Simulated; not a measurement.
## Bands by layer and vacuum level of bilayer T-ZrS2

Wanted: the bands by layer, the work function or ionisation potential, and valence spectra of bilayer T-ZrS2.

Main program and level: unnamed code; DFT, PBEsol, plane-wave PAW, default files, scalar-relativistic, in the first sound run; inputs show where later runs differ.

This is a report of a sequence of runs, with most program output left out.

### Step 1. The starting structure

The cell holds 6 atoms: 4 S and 2 Zr. Cell: a = 3.630 Å, b = 3.630 Å, c = 23.766 Å, α = 90.0°, β = 90.0°, γ = 120.0°. It derives from ZrS2. How the cell was made: sheets cut from a layered crystal; 2 sheets. Regions: L1, 1 atom (1 S); L2, 1 atom (1 Zr); L3, 1 atom (1 S); rest, 3 atoms (2 S and 1 Zr). Vacuum lies along c.

### Step 2. Relaxing the atoms

The cut or typed positions aren't at rest, and spectra shift with geometry, so the relaxation comes first. A dispersion term is on, which sets the spacing of the sheets.

The input, input.yaml:

```yaml
crystal:
  lattice:
    - [3.629999041, 0.0, 0.0]
    - [-1.81499952, 3.143671385, 0.0]
    - [0.0, 0.0, 23.76564]
  atoms:
    - { symbol: S, position: [0.333333333, 0.666666667, 0.684418345] }
    - { symbol: Zr, position: [0.0, 0.0, 0.623076845] }
    - { symbol: S, position: [0.666666667, 0.333333333, 0.561735346] }
    - { symbol: S, position: [0.333333333, 0.666666667, 0.438264654] }
    - { symbol: Zr, position: [0.0, 0.0, 0.376923155] }
    - { symbol: S, position: [0.666666667, 0.333333333, 0.315581655] }
kpoints:
  mp_grid: { grid: [6, 6, 1] }
scf:
  occupations: { method: fermi_dirac, width: 0.02 }
  n_extra_bands: 8
hamiltonian:
  xc: pbesol
  pseudopotentials: { kind: paw }
  dispersion: d3bj
output:
  forces: true
  write_potential: true
  volumetric_format: []
relax:
  f_tol: 0.03
  max_steps: 45
```

Launch:

```
> dft run input.yaml --threads 4 --pin off --max-ram 10240MiB --backend cpu --events-out ev --progress --plain --runs-dir out
```

It took 3.5 s on 4 threads of Intel Xeon 6975P-C (Granite Rapids), shared host; peak memory 0.73 GiB.

The steps of the relaxation:

| step | energy less that of the first step (eV) | largest force component (eV/Å) |
| --- | --- | --- |
| 1 | 0.0000 | 0.1614 |
| 2 | -0.0309 | 0.0514 |
| 3 | -0.0317 | 0.0159 |

Forces are held to the 12 operations that the run works with; a distortion that breaks them can't arise in this run.

The atoms that moved most (Å):

| atom | dx | dy | dz | length |
| --- | --- | --- | --- | --- |
| S6 | 0.000 | 0.000 | 0.163 | 0.163 |
| S1 | 0.000 | 0.000 | -0.163 | 0.163 |
| Zr2 | 0.000 | 0.000 | -0.148 | 0.148 |
| Zr5 | 0.000 | 0.000 | 0.148 | 0.148 |
| S3 | 0.000 | 0.000 | -0.133 | 0.133 |
| S4 | 0.000 | 0.000 | 0.133 | 0.133 |

The relaxed structure:

```xyz
6
Lattice="3.6300 0.0000 0.0000 -1.8150 3.1437 0.0000 0.0000 0.0000 23.7656" Properties=species:S:1:pos:R:3
S     0.0000    2.0958   16.1027
Zr    0.0000    0.0000   14.6597
S     1.8150    1.0479   13.2168
S     0.0000    2.0958   10.5489
Zr    0.0000    0.0000    9.1059
S     1.8150    1.0479    7.6630
```

A gap read on the k-mesh alone can miss the band edges.

Numbers from this step:

| Property | Result |
| --- | --- |
| free energy | -11807.8245 eV |
| Fermi energy | 0.7852 eV |
| symmetry operations | 12 |
| gap on the k-mesh | 0.9576 eV |
| ionisation potential, upper face | 6.352 eV |
| upper vacuum level less the lowest empty level (Kohn–Sham affinity) | 5.394 eV |
| ionisation potential, lower face | 6.352 eV |

The relaxation ends 5.3 meV an atom lower, with a largest force component of 0.016 eV/Å.

### Step 3. Layer-resolved bands, DOS and potential

The main run: bands along the zone's path, each state's share in the top and middle regions, the DOS and the planar potential.

The input, input.yaml:

```yaml
crystal:
  lattice:
    - [3.6299990409, -3.0e-10, 0.0]
    - [-1.8149995202, 3.1436713853, 0.0]
    - [0.0, 0.0, 23.76564]
  atoms:
    - { symbol: S, position: [0.3333333333, 0.6666666667, 0.6775613198] }
    - { symbol: Zr, position: [0.0, 0.0, 0.6168457856] }
    - { symbol: S, position: [0.6666666667, 0.3333333333, 0.5561291277] }
    - { symbol: S, position: [0.3333333333, 0.6666666667, 0.4438708723] }
    - { symbol: Zr, position: [0.0, 0.0, 0.3831542144] }
    - { symbol: S, position: [0.6666666667, 0.3333333333, 0.3224386802] }
kpoints:
  mp_grid: { grid: [12, 12, 1] }
scf:
  occupations: { method: fermi_dirac, width: 0.02 }
  n_extra_bands: 9
hamiltonian:
  xc: pbesol
  pseudopotentials: { kind: paw }
output:
  forces: true
  write_potential: true
  volumetric_format: []
  efg: { contact_densities: true }
  dos:
    projected: true
    de: 0.05
    e_range: [-30, 12]
    method: { smearing: { sigma: 0.12, scheme: gaussian } }
  eigenstates:
    kpoints:
      - [0.33333333, 0.33333333, 0.0]
      - [0.31666667, 0.31666667, 0.0]
      - [0.3, 0.3, 0.0]
      - [0.28333333, 0.28333333, 0.0]
      - [0.26666667, 0.26666667, 0.0]
      - [0.25, 0.25, 0.0]
      # [... 40 more points ...]
      - [0.36666667, 0.26666667, 0.0]
      - [0.35, 0.3, 0.0]
    e_range: [-8.0, 6.0]
    unfold:
      supercell_matrix: [[1, 0, 0], [0, 1, 0], [0, 0, 1]]
      layers:
        axis: 3
        edges: [0.154128, 0.413512, 0.413612, 0.586387, 0.586487, 0.845872]
```

It took 8.9 s on 4 threads; peak memory 0.84 GiB; 32 s of CPU time.

Numbers from this step:

```yaml
free_energy: -11806.2468 eV
fermi_energy: 0.7831 eV
gap_on_the_k_mesh: 0.9656 eV
zero_of_energy: valence-band maximum
share_of_occupied_states_in_no_projected_shell: 0.0062 of the occupied states in the window
ionisation_potential_upper_face: 6.356 eV
upper_vacuum_level_less_the_lowest_empty_level_kohn_sham_affinity: 5.391 eV
ionisation_potential_lower_face: 6.356 eV
```

A(k,E), total over k along the path and E. Zero: valence-band maximum.

Ten even steps from '0' (0.0 eV⁻¹) to '9' (6.6 eV⁻¹), each cell a mean:
```
001344565431013444200000000000
000001000000000000000012100000
344444432000000012356777788643
654320013432222345642100011356
445555542123332442000000000144
001233457898678621000000013310
000000000002321124444322331000
000000000000000000001122100000
000000000113531110000000000000
000001343478688543221000000000
001343125751004556665666532100
455211444212221230123333465454
988887541000000024233333357899
124654455557876556777788765521
664336765543224555543333443356
887664332222222223343110012478
000000001222222221123432234310
000000000000000000000012210000
000000000000000000000000000000
000000000000000000000000000000
000000000000000000000000000000
000000000000000000000000000000
```
Columns: k along the path (Å⁻¹) from 0 to 2.73; rows upwards: E (eV) from -7.22 to 4.83.

A(k,E), top over k along the path and E. Zero: valence-band maximum.

Values in eV⁻¹, 12 rows by 16 columns, each cell a mean:
```
0.10 0.35 0.66 0.81 0.79 0.55 0.13 0.33 0.72 0.60 0.19 0.14 0.21 0.15 0.13 0.10
1.35 1.12 0.86 0.76 0.64 0.28 0.10 0.17 0.43 0.91 1.42 1.51 1.49 1.55 1.54 1.43
0.91 1.12 1.29 1.26 1.31 1.06 0.70 0.87 1.04 0.61 0.14 0.07 0.06 0.08 0.50 0.84
0.05 0.06 0.10 0.16 0.24 0.83 1.41 1.15 0.71 0.68 0.65 0.61 0.58 0.64 0.29 0.05
0.03 0.03 0.04 0.06 0.19 0.35 0.79 0.52 0.26 0.13 0.08 0.09 0.10 0.05 0.03 0.03
0.07 0.22 0.53 0.58 0.89 1.20 0.61 0.99 1.07 1.01 0.90 0.73 0.72 0.44 0.19 0.07
1.64 1.29 0.98 1.01 0.71 0.23 0.34 0.26 0.46 0.40 0.52 0.70 0.65 1.00 1.35 1.65
0.64 0.98 1.03 1.26 1.08 1.22 1.27 1.25 1.13 1.33 1.37 1.31 1.40 1.31 0.99 0.64
1.20 1.03 1.01 0.75 0.85 0.58 0.45 0.50 0.76 0.82 0.76 0.48 0.28 0.37 0.87 1.18
0.04 0.04 0.04 0.04 0.05 0.17 0.27 0.23 0.09 0.04 0.07 0.36 0.50 0.47 0.15 0.04
0.01 0.01 0.01 0.01 0.01 0.01 0.01 0.01 0.01 0.01 0.01 0.02 0.02 0.02 0.01 0.01
0.01 0.01 0.01 0.01 0.01 0.01 0.01 0.01 0.01 0.01 0.01 0.01 0.01 0.01 0.01 0.01
```
Columns: k along the path (Å⁻¹) from 0 to 2.73; rows upwards: E (eV) from -7.22 to 4.83.

A(k,E), middle over k along the path and E. Zero: valence-band maximum.

Values in eV⁻¹, 12 rows by 16 columns, each cell a mean:
```
0.06 0.22 0.45 0.58 0.57 0.41 0.11 0.26 0.51 0.39 0.12 0.06 0.07 0.06 0.07 0.05
0.60 0.40 0.28 0.38 0.47 0.30 0.11 0.19 0.40 0.58 0.62 0.44 0.33 0.39 0.52 0.63
0.45 0.65 0.82 0.82 0.84 0.74 0.68 0.70 0.63 0.30 0.07 0.03 0.03 0.04 0.33 0.43
0.03 0.04 0.07 0.11 0.15 0.46 0.67 0.59 0.46 0.50 0.53 0.54 0.53 0.55 0.21 0.03
0.02 0.03 0.04 0.07 0.22 0.41 1.20 0.71 0.30 0.15 0.08 0.08 0.10 0.05 0.03 0.02
0.10 0.32 0.73 0.78 1.19 1.71 0.90 1.45 1.46 1.32 1.18 0.98 0.97 0.57 0.23 0.10
1.82 1.37 0.99 1.22 0.93 0.26 0.32 0.25 0.62 0.59 0.70 0.93 0.83 1.34 1.56 1.84
0.66 1.21 1.19 1.16 1.01 1.09 1.12 1.10 1.03 1.23 1.21 1.21 1.40 1.29 1.12 0.67
1.82 1.41 1.33 1.00 0.79 0.43 0.29 0.33 0.65 0.91 1.11 0.72 0.43 0.51 1.21 1.79
0.06 0.07 0.06 0.05 0.07 0.22 0.33 0.29 0.12 0.06 0.09 0.52 0.74 0.71 0.25 0.07
0.02 0.02 0.02 0.01 0.01 0.01 0.01 0.01 0.01 0.01 0.02 0.02 0.03 0.02 0.02 0.02
0.01 0.01 0.01 0.01 0.01 0.01 0.01 0.01 0.01 0.01 0.01 0.01 0.01 0.01 0.01 0.01
```
Columns: k along the path (Å⁻¹) from 0 to 2.73; rows upwards: E (eV) from -7.22 to 4.83.

Peaks of A(k,E) at the labelled points: for each region the eleven nearest the zero at most, each over 6 % of that point's highest, and the highest may be left out; weight and spread sum the levels within three half widths or 0.3 eV, so near peaks share levels. Peaks of the spectral function, the first 40 of 85 rows:

| point | weight on | E (eV) | A (1/eV) | weight near the peak | rms spread of levels (eV) |
| --- | --- | --- | --- | --- | --- |
| K | total | -3.62 | 9.707 | 5 | 0.114 |
| K | total | -3.4 | 10.55 | 6 | 0.176 |
| K | total | -3.14 | 5.12 | 3 | 0.121 |
| K | total | -2 | 10.78 | 5 | 0.097 |
| K | total | -1.8 | 10.56 | 5 | 0.097 |
| K | total | -1.44 | 4.678 | 1 | 0 |
| K | total | 2.36 | 6.236 | 2 | 0.045 |
| K | total | 3.02 | 8.887 | 4 | 0.117 |
| K | total | 3.26 | 8.851 | 4 | 0.117 |
| K | top | -3.62 | 1.772 | 1.438 | 0.101 |
| K | top | -3.38 | 4.261 | 1.763 | 0.155 |
| K | top | -3.14 | 1.72 | 1.261 | 0.112 |
| K | top | -2 | 3.894 | 1.694 | 0.096 |
| K | top | -1.8 | 3.311 | 1.694 | 0.096 |
| K | top | -1.44 | 1.167 | 0.236 | 0 |
| K | top | 2.36 | 2.516 | 0.806 | 0.045 |
| K | top | 3.02 | 3.613 | 1.626 | 0.117 |
| K | top | 3.26 | 3.593 | 1.626 | 0.117 |
| K | middle | -3.64 | 6.206 | 2.122 | 0.082 |
| K | middle | -3.12 | 1.696 | 0.476 | 0.114 |
| K | middle | -1.8 | 3.932 | 1.61 | 0.095 |
| K | middle | -1.44 | 2.342 | 0.528 | 0 |
| K | middle | 2.34 | 1.208 | 0.386 | 0.045 |
| K | middle | 3.02 | 1.657 | 0.747 | 0.117 |
| K | middle | 3.26 | 1.659 | 0.747 | 0.117 |
| Γ | total | -4.4 | 4.036 | 1 | 0 |
| Γ | total | -3.58 | 4.189 | 1 | 0 |
| Γ | total | -2.76 | 14.96 | 4 | 0.021 |
| Γ | total | -1.44 | 4.098 | 1 | 0 |
| Γ | total | -0.14 | 11.39 | 5 | 0.094 |
| Γ | total | -0.02 | 10.52 | 5 | 0.094 |
| Γ | total | 1.6 | 15.12 | 4 | 0.018 |
| Γ | total | 2.5 | 4.563 | 2 | 0.109 |
| Γ | total | 2.7 | 4.562 | 2 | 0.109 |
| Γ | top | -4.4 | 1.245 | 0.307 | 0 |
| Γ | top | -3.58 | 1.658 | 0.399 | 0 |
| Γ | top | -2.76 | 5.189 | 1.386 | 0.021 |
| Γ | top | -1.44 | 1.395 | 0.341 | 0 |
| Γ | top | -0.14 | 3.154 | 1.393 | 0.095 |
| Γ | top | -0.02 | 2.88 | 1.393 | 0.095 |

The DOS has structure finer than the step of the table below, so its rows give means over 2 eV, whole bins alone (the curve runs from -28.8 to 4.60 eV). Peaks (eV: height): total -26.8: 39.0, -11.3: 11.0, -2.5: 10.7, 3.6: 8.64; S 3p -3.4: 5.98, -2.5: 7.03, -2.1: 6.56, -1.2: 6.21; S 3s -11.3: 9.57; Zr 4d -3.4: 1.93, -2.5: 3.29, 1.8: 3.90, 3.6: 7.22; Zr 5s -12.3: 0.518, -12.0: 0.536, -3.9: 0.287, 3.6: 0.296.

* holds the states left over by the projection beside any projected weight of its own. DOS against E, zero at the valence-band maximum; means over each step; values in states/eV/cell:

| E (eV) | total | S 3p | S 3s | Zr 4d | Zr 5s | Zr 5p* | Zr 4p |
| --- | --- | --- | --- | --- | --- | --- | --- |
| -26 | 5.72 | 0.0829 | 0.0280 | 0.00776 | 0.00820 | 0 | 5.59 |
| -24 | 0 | 0 | 0 | 0 | 0 | 0 | 0 |
| -22 | 0 | 0 | 0 | 0 | 0 | 0 | 0 |
| -20 | 0 | 0 | 0 | 0 | 0 | 0 | 0 |
| -18 | 0 | 0 | 0 | 0 | 0 | 0 | 0 |
| -16 | 0 | 0 | 0 | 0 | 0 | 0 | 0 |
| -14 | 6.1e-5 | 0 | 3.6e-5 | 0 | 2.4e-5 | 0 | 0 |
| -12 | 3.97 | 0.0402 | 3.21 | 0.375 | 0.297 | 0.0523 | 0 |
| -10 | 0.0259 | 2.5e-4 | 0.0242 | 6.1e-4 | 2.1e-4 | 6.1e-4 | 0 |
| -8 | 0 | 0 | 0 | 0 | 0 | 0 | 0 |
| -6 | 0 | 0 | 0 | 0 | 0 | 0 | 0 |
| -4 | 3.64 | 2.49 | 0.0771 | 0.843 | 0.172 | 0.0567 | 0 |
| -2 | 6.69 | 4.93 | 0.139 | 1.42 | 0.0712 | 0.127 | 0 |
| 0 | 1.72 | 1.52 | 0.0146 | 0.150 | 0.00327 | 0.0330 | 0 |
| 2 | 3.33 | 0.708 | 0.0278 | 2.44 | 0.0312 | 0.123 | 0 |

Simulated valence spectra by photon energy, shown to 13 eV, since a deeper line would dwarf them at some energies; the 100 % can be that line's tail at the edge; this run's widths, added to any smearing of the DOS itself: Gaussian 0.35 eV, Lorentzian 0.05 eV plus 0.05 an eV of depth. The intensity by binding energy, zero at the valence-band maximum; values in % of the maximum within 13 eV:

| binding energy (eV) | 21.2 eV | 100 eV | 900 eV | 1486.7 eV | 5950 eV |
| --- | --- | --- | --- | --- | --- |
| -1 | 0.708 | 0.968 | 0.749 | 0.595 | 0.345 |
| 0 | 9.94 | 16.1 | 7.52 | 4.88 | 1.41 |
| 1 | 54.8 | 80.3 | 40.5 | 26.3 | 7.28 |
| 2 | 72.8 | 83.7 | 54.3 | 37.0 | 12.3 |
| 3 | 69.8 | 77.5 | 50.1 | 34.0 | 11.3 |
| 4 | 40.2 | 34.5 | 31.1 | 21.8 | 8.31 |
| 5 | 3.51 | 3.58 | 3.19 | 2.42 | 1.28 |
| 6 | 0.906 | 1.31 | 1.41 | 1.24 | 0.924 |
| 7 | 0.461 | 1.08 | 1.35 | 1.28 | 1.12 |
| 8 | 0.284 | 1.29 | 1.74 | 1.72 | 1.61 |
| 9 | 0.195 | 2.17 | 2.91 | 2.92 | 2.85 |
| 10 | 0.142 | 5.82 | 7.47 | 7.52 | 7.49 |
| 11 | - | 47.8 | 58.5 | 58.7 | 58.8 |
| 12 | - | 41.6 | 56.1 | 56.7 | 58.3 |

Maxima picked by a test of local sharpness, so broad peaks and shoulders can be missing; peaks within 0.45 eV of a curve's cut are left out. Valence peaks, by row:

| photon energy (eV) | binding energy (eV) | height (% of the maximum within 13 eV) | main shell | its share (%) |
| --- | --- | --- | --- | --- |
| 21.2 | 3.322 | 68.94 | S 3p | 56.92 |
| 21.2 | 2.472 | 100 | S 3p | 50.79 |
| 21.2 | 1.222 | 59.19 | S 3p | 76.98 |
| 100 | 26.77 | 11.28 | Zr 4p | 83.96 |
| 100 | 11.42 | 80.5 | S 3s | 98.35 |
| 100 | 3.272 | 78.84 | S 3p | 95.35 |
| 100 | 2.372 | 100 | S 3p | 95.5 |
| 100 | 1.222 | 85.89 | S 3p | 97.81 |
| 900 | 26.77 | 203 | Zr 4p | 99.37 |
| 900 | 11.47 | 100 | S 3s | 91.29 |
| 900 | 3.322 | 50.34 | S 3p | 55.79 |
| 900 | 2.472 | 70.87 | S 3p | 52.14 |
| 900 | 1.222 | 43.78 | S 3p | 75.98 |
| 1487 | 26.77 | 231.8 | Zr 4p | 99.54 |
| 1487 | 11.47 | 100 | S 3s | 93.21 |
| 1487 | 3.322 | 34.3 | S 3p | 49.87 |
| 1487 | 2.472 | 47.87 | S 3p | 47.29 |
| 1487 | 1.222 | 28.6 | S 3p | 71.34 |
| 5950 | 26.77 | 214.9 | Zr 4p | 99.61 |
| 5950 | 11.47 | 100 | S 3s | 96.14 |
| 5950 | 3.372 | 11.94 | S 3p | 29.93 |
| 5950 | 2.422 | 14.26 | S 3p | 33.69 |

From the valence-band maximum. The planar mean, electrostatic potential by z:

| z (Å) | planar mean, electrostatic potential (eV) |
| --- | --- |
| 0 | 6.36 |
| 1 | 6.36 |
| 2 | 6.36 |
| 3 | 6.36 |
| 4 | 6.36 |
| 5 | 6.35 |
| 6 | 6.15 |
| 7 | 1.33 |
| 8 | -5.75 |
| 9 | -13.1 |
| 10 | -5.84 |
| 11 | -1.73 |
| 12 | 5.10 |
| 13 | -3.83 |
| 14 | -6.85 |
| 15 | -11.0 |
| 16 | -5.23 |
| 17 | 3.92 |
| 18 | 6.26 |
| 19 | 6.35 |
| 20 | 6.36 |
| 21 | 6.36 |
| 22 | 6.36 |
| 23 | 6.36 |

The intensity has structure finer than the step of the table below, so its rows give means over 2 eV, whole bins alone (the curve runs from -28.8 to 1.40 eV). Peaks (eV: height): S K-beta -2.4: 99.9; S K-beta, E along x -2.5: 102; S K-beta, E along y -2.5: 102; S K-beta, E along z -2.1: 105; S L2,3 -11.5: 99.6.

Shapes are the site's partial DOS without matrix elements, which overweights lines from ligand s bands. Intensity against emission energy less the core level's binding energy, zero at the valence-band maximum; means over each step; values in % of the unpolarised maximum:

| emission energy less the core level's binding energy (eV) | S K-beta | S K-beta, E along x | S K-beta, E along y | S K-beta, E along z | S L2,3 | Zr L-beta2 |
| --- | --- | --- | --- | --- | --- | --- |
| -26 | 0.878 | 0.917 | 0.917 | 0.800 | 0.432 | 0.562 |
| -24 | 0.254 | 0.263 | 0.263 | 0.238 | 0.155 | 0.478 |
| -22 | 0.173 | 0.175 | 0.175 | 0.168 | 0.169 | 0.550 |
| -20 | 0.176 | 0.177 | 0.177 | 0.174 | 0.244 | 0.725 |
| -18 | 0.209 | 0.209 | 0.209 | 0.209 | 0.416 | 1.06 |
| -16 | 0.274 | 0.271 | 0.271 | 0.279 | 0.906 | 1.82 |
| -14 | 0.425 | 0.404 | 0.404 | 0.468 | 3.91 | 4.60 |
| -12 | 1.04 | 0.867 | 0.867 | 1.38 | 57.4 | 15.9 |
| -10 | 1.01 | 0.954 | 0.954 | 1.11 | 14.9 | 10.1 |
| -8 | 1.67 | 1.70 | 1.70 | 1.60 | 1.48 | 6.43 |
| -6 | 5.63 | 5.87 | 5.87 | 5.15 | 0.613 | 15.0 |
| -4 | 51.4 | 54.4 | 54.4 | 45.5 | 2.15 | 63.1 |
| -2 | 92.6 | 93.1 | 93.1 | 91.7 | 3.56 | 81.4 |
| 0 | 36.7 | 32.6 | 32.6 | 44.8 | 0.561 | 24.4 |

Sums over each group's atoms; left-over states aren't shared out by site. Site centres, by row:

| group | element | shell | occupied states | centre of occupied part (eV) | centre up to the window's top (eV) |
| --- | --- | --- | --- | --- | --- |
| layer 1 | S | 3s | 1.746 | -11.07 | -10.85 |
| layer 1 | S | 3p | 4.529 | -2.453 | -1.841 |
| layer 2 | Zr | 5s | 0.5523 | -8.406 | -6.857 |
| layer 2 | Zr | 4p | 5.862 | -26.78 | -26.78 |
| layer 2 | Zr | 4d | 2.763 | -3.961 | 0.2993 |
| layer 3 | S | 3s | 1.748 | -11.11 | -10.87 |
| layer 3 | S | 3p | 4.53 | -2.581 | -1.988 |
| other layers | S | 3s | 3.494 | -11.09 | -10.86 |
| other layers | S | 3p | 9.059 | -2.517 | -1.915 |
| other layers | Zr | 5s | 0.5523 | -8.406 | -6.857 |
| other layers | Zr | 4p | 5.862 | -26.78 | -26.78 |
| other layers | Zr | 4d | 2.763 | -3.961 | 0.2993 |

Shapes are the site's partial DOS without matrix elements, which overweights lines from ligand s bands. Emission peaks, by row:

| line | energy (eV) | height (%) |
| --- | --- | --- |
| S K-beta | -2.372 | 100 |
| S K-beta | -1.322 | 89.27 |
| S K-beta, E along x | -2.522 | 102.1 |
| S K-beta, E along x | -1.322 | 89.81 |
| S K-beta, E along y | -2.522 | 102.1 |
| S K-beta, E along y | -1.322 | 89.81 |
| S K-beta, E along z | -2.122 | 104.8 |
| S K-beta, E along z | -1.022 | 89.76 |
| S L2,3 | -11.47 | 100 |
| Zr L-beta2 | -11.52 | 20.14 |
| Zr L-beta2 | -2.622 | 100 |

The spectra weight each projected shell by its atomic cross section (Dirac–Hartree–Slater) and angular factor, for linear light with the analyser at 0° from the polarisation. Broadening, on top of any smearing of the DOS itself: a Gaussian of 0.35 eV and a Lorentzian of 0.05 eV plus 0.05 times the binding energy (full widths), Fermi edge at 20 K. Each atom is damped by exp[−depth/(λ cos θ)], θ = 75° from the normal, λ from the universal curve. Curves are cut 10 eV under the photon energy, above any shell that the free atom's threshold puts out of reach, or at the lower edge of the window: 10.3 eV at 21.2 eV, 28.8 eV at 100 eV, 28.8 eV at 900 eV, 28.8 eV at 1486.7 eV and 28.8 eV at 5950 eV. A star in tables and legends marks shells that hold the states left over by the projection (0.6 % of the filled ones), a stand-in for orbitals that the files don't project on. Dipole terms alone, which is rough above 3 keV; no background, satellites or final-state effects.

Share of each shell in the spectrum's area (%), by photon energy:

| shell | 21.2 eV | 100 eV | 900 eV | 1486.7 eV | 5950 eV |
| --- | --- | --- | --- | --- | --- |
| S 3s | 0.0 | 28.2 | 19.4 | 19.9 | 24.4 |
| S 3p | 61.2 | 66.4 | 15.4 | 9.5 | 2.4 |
| Zr 5s | 0.0 | 0.4 | 0.6 | 0.7 | 1.7 |
| Zr 4p | 0.0 | 4.5 | 55.4 | 63.5 | 69.8 |
| Zr 4d | 38.6 | 0.5 | 9.1 | 6.4 | 1.6 |

[end of part 1 of 2]

[Logs are printed without paths, hosts, clocks, repeated set-up lines and the standing remarks that a program may print on its own settings, such as how far it seeks lower states.]

[Hosts, paths, dates, database ids (printed as entryN), source tags and the programs' standing remarks are cut or masked in the printed files.]

[Maps of the electrostatic potential energy from the program leave out the sawtooth potential of an applied field or a dipole correction, so their vacuum need not be flat; work functions include it.]
